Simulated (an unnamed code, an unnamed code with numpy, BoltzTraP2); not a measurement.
# Band extrema and thermoelectric coefficients of BaTe, part 3 of 4

Wanted: the gap, valleys, effective masses and constant-relaxation-time transport of BaTe.

unnamed code; DFT LDA, scalar-relativistic, plane waves, PAW.

So far, gap on the ground-state mesh (eV): step 2 (a first look on a coarse mesh) 0.750; step 3 (relaxation, k-mesh 6×6×6) 0.531; step 4 (relaxing the structure, k-mesh 10×10×10) 0.538; step 5 (tight relaxation) 0.534; step 7 (effective masses) 0.534.

### 8. Transport from the interpolated bands

Boltzmann transport with one relaxation time: doping only moves the chemical potential, and τ drops out of the Seebeck and Hall coefficients.

This step: DFT LDA, scalar-relativistic, plane waves, PAW (unnamed code with numpy post-processing).

This step gave:

```
hole density-of-states mass at 300 K     : 0.766 m_e, all valleys
electron density-of-states mass at 300 K : 0.771 m_e, all valleys; rough where light
gap used                                 : 0.5344 eV
```

Rigid bands, constant relaxation time; rows that the mesh does not resolve are left out; x, y and z agree. Transport, by row, the first 40 of 48 rows:

```
T (K)  doping (cm^-3, + holes)  mu - E_VBM (eV)  S x (uV/K)  sigma/tau x (1/(Ω m s))  kappa_e/tau x (W/(m K s))  S² sigma/tau x (W/(m K² s))  R_H, B along z (cm³/C)  Lorenz number (1e-8 V²/K²)  conductivity mass (m_e)  minority/majority carriers  mean S with tau ~ 1/DOS (uV/K)
  300                 -1.00e21           0.9478       -34.9                  5.93e19                    4.36e14                      7.22e10                -0.00517                        2.45                    0.475                    2.00e-18                            -8.5
  300                 -3.00e20           0.7588       -45.7                  2.24e19                    1.59e14                      4.69e10                  -0.012                        2.36                    0.377                    1.00e-14                           -13.5
  300                 -1.00e20           0.6463       -85.7                  8.62e18                    5.65e13                      6.33e10                 -0.0421                        2.18                    0.327                    2.30e-12                           -45.5
  300                 -3.00e19           0.5714      -160.3                  2.56e18                    1.55e13                      6.58e10                  -0.171                        2.02                     0.33                    1.40e-10                          -115.4
  300                 -1.00e19           0.5281      -248.3                  8.17e17                    4.67e12                      5.04e10                  -0.557                        1.91                    0.345                     2.30e-9                          -206.5
  300                 -3.00e18           0.4918      -350.9                  2.39e17                    1.33e12                      2.94e10                   -1.92                        1.86                    0.354                     3.10e-8                          -310.9
  300                 -1.00e18           0.4619      -445.4                  7.90e16                    4.36e11                      1.57e10                   -5.81                        1.84                    0.357                     2.90e-7                          -405.9
  300                 -1.00e17           0.4017      -643.7                  7.86e15                    4.37e10                       3.26e9                   -58.4                        1.85                    0.358                     3.00e-5                          -604.4
  300                  1.00e17           0.1325       656.4                  1.00e16                    5.58e10                       4.32e9                    40.9                        1.85                    0.281                     3.00e-5                           605.1
  300                  1.00e18           0.0725       458.6                  1.00e17                    5.55e11                      2.11e10                    4.09                        1.85                    0.281                     3.00e-7                           407.4
  300                  3.00e18            0.043       364.9                  3.00e17                    1.67e12                      3.99e10                    1.36                        1.86                    0.282                     3.20e-8                           314.2
  300                  1.00e19           0.0084       264.8                  9.91e17                    5.62e12                      6.95e10                   0.409                        1.89                    0.284                     2.50e-9                           215.3
  300                  3.00e19          -0.0296       179.8                  2.91e18                    1.72e13                      9.41e10                   0.136                        1.97                    0.291                    1.90e-10                           133.1
  300                  1.00e20          -0.0905       102.9                  9.14e18                    5.85e13                      9.68e10                  0.0405                        2.13                    0.308                    5.40e-12                              62
  300                  3.00e20          -0.1839        57.3                  2.42e19                    1.68e14                      7.96e10                  0.0131                        2.31                    0.349                    4.90e-14                            22.1
  300                  1.00e21          -0.3441        41.5                  6.36e19                    4.78e14                      1.10e11                  0.0037                         2.5                    0.443                    3.00e-17                            -6.5
  600                 -1.00e21           0.9361         -66                  5.89e19                    8.58e14                      2.57e11                -0.00508                        2.43                    0.479                    7.30e-10                           -14.8
  600                 -3.00e20           0.7427       -94.8                  2.15e19                    3.00e14                      1.93e11                 -0.0131                        2.33                    0.393                     1.00e-7                           -35.7
  600                 -1.00e20           0.6223      -153.7                  8.02e18                    1.00e14                      1.90e11                 -0.0416                        2.08                    0.351                     3.10e-6                           -93.8
  600                 -3.00e19           0.5308      -243.2                  2.47e18                    2.90e13                      1.46e11                  -0.151                        1.96                    0.343                     6.10e-5                          -183.1
  600                 -1.00e19           0.4646      -333.2                  8.23e17                    1.00e13                      9.13e10                  -0.468                        2.03                    0.343                     6.60e-4                            -274
  600                 -3.00e18           0.3994        -425                  2.50e17                    5.00e12                      4.52e10                   -1.53                        3.33                    0.341                      0.0077                            -370
  600                 -1.00e18           0.3446      -440.4                  9.35e16                    6.93e12                      1.81e10                   -3.66                        12.4                        -                       0.063                          -412.7
  600                 -1.00e17           0.2825       -61.8                  4.66e16                    1.24e13                       1.78e8                    -1.4                        44.3                        -                        0.69                          -164.3
  600                  1.00e17           0.2634       146.1                  4.74e16                    1.22e13                       1.01e9                    1.55                        42.9                        -                        0.69                            17.1
  600                  1.00e18           0.2014       480.3                  1.01e17                    6.61e12                      2.34e10                    3.21                        10.9                        -                       0.063                           395.3
  600                  3.00e18            0.147       453.6                  2.73e17                    5.16e12                      5.61e10                    1.32                        3.16                    0.312                      0.0078                           387.5
  600                  1.00e19            0.083       360.4                  8.92e17                    1.10e13                      1.16e11                   0.407                        2.06                    0.316                     6.80e-4                           297.4
  600                  3.00e19           0.0202       270.5                  2.64e18                    3.16e13                      1.93e11                   0.136                           2                     0.32                     6.80e-5                           208.1
  600                  1.00e20          -0.0616       179.7                  8.42e18                    1.06e14                      2.72e11                  0.0404                         2.1                    0.335                     4.20e-6                           117.6
  600                  3.00e20          -0.1643       115.5                  2.28e19                    3.20e14                      3.05e11                  0.0132                        2.33                     0.37                     1.90e-7                            50.4
  600                  1.00e21          -0.3231        82.1                  6.18e19                    9.53e14                      4.17e11                 0.00362                        2.57                    0.456                     2.70e-9                             0.3
  900                 -1.00e21           0.9169       -94.7                  5.78e19                    1.22e15                      5.18e11                -0.00506                        2.34                    0.488                     8.20e-7                           -25.5
  900                 -3.00e20           0.7147      -141.5                  2.04e19                    4.25e14                      4.09e11                 -0.0142                        2.31                    0.414                     3.70e-5                           -64.6
  900                 -1.00e20           0.5814      -209.4                  7.43e18                    1.49e14                      3.26e11                 -0.0426                        2.22                     0.38                     6.20e-4                          -134.6
  900                 -3.00e19            0.468      -293.6                  2.33e18                    6.40e13                      2.01e11                  -0.142                        3.05                    0.366                      0.0088                          -223.5
  900                 -1.00e19           0.3819      -314.7                  8.95e17                    7.41e13                      8.87e10                   -0.33                        9.19                        -                       0.075                          -271.6
  900                 -3.00e18           0.3178      -166.3                  5.20e17                    1.11e14                      1.44e10                  -0.302                        23.7                        -                        0.38                          -201.4
  900                 -1.00e18            0.293       -45.9                  4.74e17                    1.20e14                       9.96e8                  -0.131                        28.2                        -                        0.72                          -121.7
  900                 -1.00e17           0.2813        17.8                  4.68e17                    1.21e14                       1.48e8                 -0.0273                        28.8                        -                        0.97                           -74.5
```

Mean of the diagonal. The Seebeck coefficient by p-type doping:

```
p-type doping (cm^-3)  300 K (μV/K)  600 K (μV/K)  900 K (μV/K)
               1.0e17           656           146          32.1
               1.0e18           459           480          95.3
               3.0e18           365           454           213
               1.0e19           265           360           354
               3.0e19           180           270           330
               1.0e20           103           180           245
               3.0e20          57.3           116           173
               1.0e21          41.5          82.1           122
```

The density of states has structure finer than the step of the table below, so its rows give means over 0.2 eV, whole bins alone (the curve runs from -1.5 to 2.02 eV). Peaks (eV: height): -0.80: 4.41, 1.70: 2.79.

The density of states by energy, zero at the valence-band maximum; means over each step:

```
energy (eV)  density of states (states/eV/cell)
       -1.4                                1.63
       -1.2                                1.65
       -1.0                                1.87
       -0.8                                3.41
       -0.6                                2.12
       -0.4                               0.682
       -0.2                               0.210
        0.0                              0.0362
        0.2                                   0
        0.4                                   0
        0.6                              0.0595
        0.8                               0.197
        1.0                               0.450
        1.2                               0.738
        1.4                                1.26
        1.6                                2.02
        1.8                                1.99
```

The hot, lightly doped rows show conduction by both carriers. Its onset is set by the gap, which a semilocal level does not get right.

Settings: bands on 16×16×16 points, 1115 star functions (5 a point), sums on 96×96×96; no shift of the gap.

Wall times in the study that this comes from, which may hold more runs than are used here (unnamed code, LDA, BaTe, 2 atoms, cutoff 420 eV), all on 2 threads of Arm Neoverse V1, shared host:

| run | k-mesh | dense mesh | runs | wall time |
| --- | --- | --- | --- | --- |
| SCF | 4×4×4 | – | 1 | 1.2 s |
| cell relaxation | 6×6×6 | – | 1 | 5.8 s |
| SCF | 6×6×6 | – | 1 | 11 s |
| cell relaxation | 10×10×10 | – | 2 | 5.6 to 7.8 s each |
| SCF | 10×10×10 | – | 1 | 3.1 s |
| SCF, dense-mesh levels and bands, from a saved state | 10×10×10 | 16×16×16 | 1 | 8.3 s |
| SCF and states at listed k-points, from a saved state | 10×10×10 | – | 1 | 9.1 s |

(Continued in part 4 of 4.)

[Launcher and loader lines and one remark on files are left out of these logs.]

[Logs are printed without paths, hosts, clocks, repeated set-up lines and the standing remarks that a program may print on its own settings, such as how far it seeks lower states.]

[Hosts, paths, dates, database ids (printed as entryN), source tags and the programs' standing remarks are cut or masked in the printed files.]
